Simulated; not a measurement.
# hypothetical CaCoS3: which magnetic order is lowest, part 3 of 3

Does hypothetical CaCoS3 prefer parallel or opposed moments?

Plane-wave spin-polarised DFT; first run at PBEsol with U = 3.5 eV on Co d; each input names its own settings.

So far, largest site moment (μB): step 4 (order 1, typed as ferro +) 1.78; step 5 (start 2: antiferro q=(0,0,1/2) +−) 1.64; step 6 (start 3: antiferro q=(1/2,1/2,1/2) +−) 1.49; step 7 (start 4: antiferro q=(0,1/2,1/2) +−) 1.52; step 8 (run 5 (ferro +)) 1.40.

### 9. Order 6, typed as antiferro q=(0,0,1/2) +−

Level of this step: PBEsol with U = 3.5 eV on Co d; plane-wave spin-polarised DFT, collinear, default PAW files, self-consistent single point.

An open shell under U can end in several orbital states, so this order is run again from the occupation matrices of the lowest run so far.

The input, input.yaml:

```yaml
crystal:
  lattice:
    - [4.48461127, 0.0, 0.0]
    - [0.0, 4.48461127, 0.0]
    - [0.0, 0.0, 8.96922254]
  atoms:
    - { symbol: Ca, position: [0.0, 0.0, 0.0] }
    - { symbol: Ca, position: [0.0, 0.0, 0.5] }
    - { symbol: Co, position: [0.5, 0.5, 0.25], spin: 3.0 }
    - { symbol: Co, position: [0.5, 0.5, 0.75], spin: -3.0 }
    - { symbol: S, position: [0.0, 0.5, 0.25] }
    - { symbol: S, position: [0.0, 0.5, 0.75] }
    - { symbol: S, position: [0.5, 0.0, 0.25] }
    - { symbol: S, position: [0.5, 0.0, 0.75] }
    - { symbol: S, position: [0.5, 0.5, 0.0] }
    - { symbol: S, position: [0.5, 0.5, 0.5] }
magnetization:
  spin_polarized: true
kpoints:
  mp_grid: { grid: [6, 6, 3] }
hamiltonian:
  xc: pbesol
  hubbard:
    occupation_matrices:
      a1_more:
        matrix:
          - [0.8383, 0.0, 0.0, 0.0173, 0.0]
          - [0.0, 0.9865, 0.0, 0.0, 0.0]
          - [0.0, 0.0, 0.9909, 0.0, 0.0]
          - [0.0173, 0.0, 0.0, 0.8183, 0.0]
          - [0.0, 0.0, 0.0, 0.0, 0.9865]
      a1_less:
        matrix:
          - [0.5509, 0.0, 0.0, 0.1122, 0.0002]
          - [0.0, 0.976, 0.001, -0.0003, 0.0]
          - [0.0, 0.001, 0.1372, 0.0, 0.001]
          - [0.1122, -0.0003, 0.0, 0.4213, -0.0001]
          - [0.0002, 0.0, 0.001, -0.0001, 0.976]
    sites:
      - { site: 2, l: d, u_eff: 3.5, starting_ns: [{ spin: up, occupation_matrix: a1_more }, { spin: down, occupation_matrix: a1_less }] }
      - { site: 3, l: d, u_eff: 3.5, starting_ns: [{ spin: up, occupation_matrix: a1_less }, { spin: down, occupation_matrix: a1_more }] }
scf:
  occupations: { method: fermi_dirac, width: 0.05 }
  lower_state_search: "off"
checkpoint:
  write: ground.run
  compress: false
  write_wavefunctions: false
  write_every: 100000
```

On the command line:

```console
$ dft run input.yaml --threads 2 --pin off --max-ram 5120MiB --backend cpu --events-out ev --progress --plain --runs-dir out
```

Numbers of over 12 decimals in the logs are rounded to 6 here.

What it wrote:

```text
[...]
Crystal: 10 atoms, lattice volume = 180.387 Å³
Basis set: ecut = 420 eV, 3541 PW (Γ)
Bands: 58, of which v1, the nominal top of the filled ones, is band 45 counted from 1 (44 counted from 0)
Symmetry: 2 space group operations
k-points: 56 of 108
[...]
Starting moments: Σ|m| = 6 μB on 2 of 10 sites
[...]
Free energy (F): -19084.906616 eV
[...]
Internal energy: -19084.869395 eV  (E = F + TS)
E sigma→0 (E₀):  -19084.888006 eV
Entropy (-TS):   -0.037220 eV (-3.722 meV/atom)
Fermi energy:    8.730489 eV
[...]
--- Specified on-site occupations, and those of the state reported ---
  electrons in the specified blocks: 15.3638 specified, 15.3848 found
[...]
Occupation matrices written to <dir>
[key lines of the parts left out:]
SCF converged after 19 iterations
Magnetization: 0.0000 μB (45.0000 up, 45.0000 down)
```

Elapsed: 31 s, on 2 threads of Arm Neoverse V2, shared host; peak memory 1.1 GiB; 61 s of CPU time.

The run ends antiferromagnetic, with moments up to 1.44 μB, 0.419 meV an atom above the first run in free energy.

It lies 1.12 meV an atom below the earlier run of this order.

For the largest site moment, step 5 gave 1.64 μB; this run, with start orbitals matrices of the lowest run, gives 1.44 μB (-13 %).

### 10. Start 7: antiferro q=(1/2,1/2,1/2) +−

An open shell under U can end in several orbital states, so this order is run again from the occupation matrices of the lowest run so far.

input.yaml, the sections that differ from step 9:

```yaml
crystal:
  lattice:
    - [8.96922254, 0.0, 0.0]
    - [4.48461127, 4.48461127, 0.0]
    - [4.48461127, 0.0, 4.48461127]
  atoms:
    - { symbol: Ca, position: [0.0, 0.0, 0.0] }
    - { symbol: Ca, position: [0.5, 0.0, 0.0] }
    - { symbol: Co, position: [0.75, 0.5, 0.5], spin: 3.0 }
    - { symbol: Co, position: [0.25, 0.5, 0.5], spin: -3.0 }
    - { symbol: S, position: [0.5, 0.5, 0.5] }
    - { symbol: S, position: [0.0, 0.5, 0.5] }
    - { symbol: S, position: [0.0, 0.0, 0.5] }
    - { symbol: S, position: [0.5, 0.0, 0.5] }
    - { symbol: S, position: [0.0, 0.5, 0.0] }
    - { symbol: S, position: [0.5, 0.5, 0.0] }
kpoints:
  mp_grid: { grid: [3, 6, 6] }
# magnetization, hamiltonian, scf, checkpoint: as in step 9
```

What it wrote:

```text
[...]
Crystal: 10 atoms, lattice volume = 180.387 Å³
Basis set: ecut = 420 eV, 3527 PW (Γ)
Bands: 58, of which v1, the nominal top of the filled ones, is band 45 counted from 1 (44 counted from 0)
Symmetry: 2 space group operations
k-points: 56 of 108
[...]
Starting moments: Σ|m| = 6 μB on 2 of 10 sites
[...]
Free energy (F): -19084.802816 eV
[...]
Internal energy: -19084.760092 eV  (E = F + TS)
E sigma→0 (E₀):  -19084.781454 eV
Entropy (-TS):   -0.042724 eV (-4.272 meV/atom)
Fermi energy:    8.655411 eV
[...]
--- Specified on-site occupations, and those of the state reported ---
  electrons in the specified blocks: 15.3638 specified, 15.4269 found
[...]
Occupation matrices written to <dir>
[key lines of the parts left out:]
SCF converged after 16 iterations
Magnetization: 0.0000 μB (45.0000 up, 45.0000 down)
```

The job ended after 26 s (2 threads; peak memory 1.1 GiB).

The run ends antiferromagnetic, with moments up to 1.45 μB, 10.8 meV an atom above the first run in free energy.

It lies 4.71 meV an atom above the earlier run of this order.

Between step 6 and this run (start orbitals matrices of the lowest run) the value for the largest site moment moves from 1.49 μB to 1.45 μB (-3 %).

### 11. Energies of the orders

Lowest of the starts tried; no proof of the ground state. Ranking, by row:

```tsv
typed order	final state	order kept	energy over the lowest (meV an atom)	energy (meV a magnetic atom)	largest moment (μB)	net moment (μB a cell)	atoms
antiferro q=(0,1/2,1/2) +-	antiferromagnetic	yes	0	0	1.515	0	10
ferro +	ferromagnetic	yes	1.575	7.873	1.775	1.771	5
antiferro q=(0,0,1/2) +-	antiferromagnetic	yes	1.994	9.969	1.437	0	10
antiferro q=(1/2,1/2,1/2) +-	antiferromagnetic	yes	7.663	38.32	1.487	0	10
```

### 12. Against a Heisenberg model

Couplings from a run on the lowest state (constrained moments), for some of the shells:

```tsv
pair	distance (Å)	mean J (meV)	range within the shell (meV)
Co–Co	4.48	4.29	14
Co–Co	6.34	-0.332	0.92
Co–Co	7.77	0.0670	0
Co–Co	8.97	-1.45	5.4
```

With E = −Σ J e·e over ordered pairs, summed pair by pair out to 10.03 Å, the orders cost (meV a magnetic atom):

```tsv
typed order	self-consistent	from the couplings
antiferro q=(0,1/2,1/2) +-	0.0	0.0
ferro +	7.9	11.1
antiferro q=(0,0,1/2) +-	10.0	-1.0
antiferro q=(1/2,1/2,1/2) +-	38.3	55.6
```

### 13. Summary of results

| Item | Value |
| --- | --- |
| lowest state found | antiferromagnetic (typed antiferro q=(0,1/2,1/2) +−) |
| largest site moment in that state | 1.52 μB |
| net moment a cell in that state | 0 μB |
| next state | ferromagnetic, 7.87 meV a magnetic atom higher |

What this shows: Of the runs that finished, the antiferromagnetic state from the start «antiferro q=(0,1/2,1/2) +−» lies lowest, with moments up to 1.52 μB, 7.9 meV a magnetic atom below the next, a ferromagnetic state. A coupling run on the lowest state with moments reads a negative rotation (-29 meV a cell at q = (0.00, 0.33, 0.00) of its cell, a point of a coarse mesh), so another order, collinear or not, may lie lower; for orders in the ranking the self-consistent energies outweigh this reading. Some runs did not keep the orbital occupations they were started from; how far that moves their energies was not tested. The couplings rank the orders otherwise than the self-consistent runs; why was not tested. These are free energies at a smearing of 0.05 eV. Over both relaxations the volume changed by +57.1 %. The shortest Co–Co distance went from 3.86 to 4.48 Å.

**Limits.** Only free energies at a smearing of 0.05 eV are compared; with states at the Fermi level the differences shift at zero width. Only the starts of this study were tried, which is no proof of the ground state: further patterns and wavevectors are not in the ranking. The program's own search for lower states was off in the run that this rests on. This state has no gap, for one spin at least. Whether the real crystal is a metal was not checked: correlation or a distortion that this level or cell lacks can open a gap in such compounds, and a U can create order in a metal. The compound is invented; its stability against other structures was not tested.

[Logs and program files are shortened in this print: banners, set-up blocks, solver, clock and traceback lines can be left out without a mark of their own.]

[Logs are printed without paths, hosts, clocks, repeated set-up lines and the standing remarks that a program may print on its own settings, such as how far it seeks lower states.]

[Hosts, paths, dates, database ids (printed as entryN), source tags and the programs' standing remarks are cut or masked in the printed files.]

[Where a cell is said to come from a database of computed structures, the database is the Materials Project.]
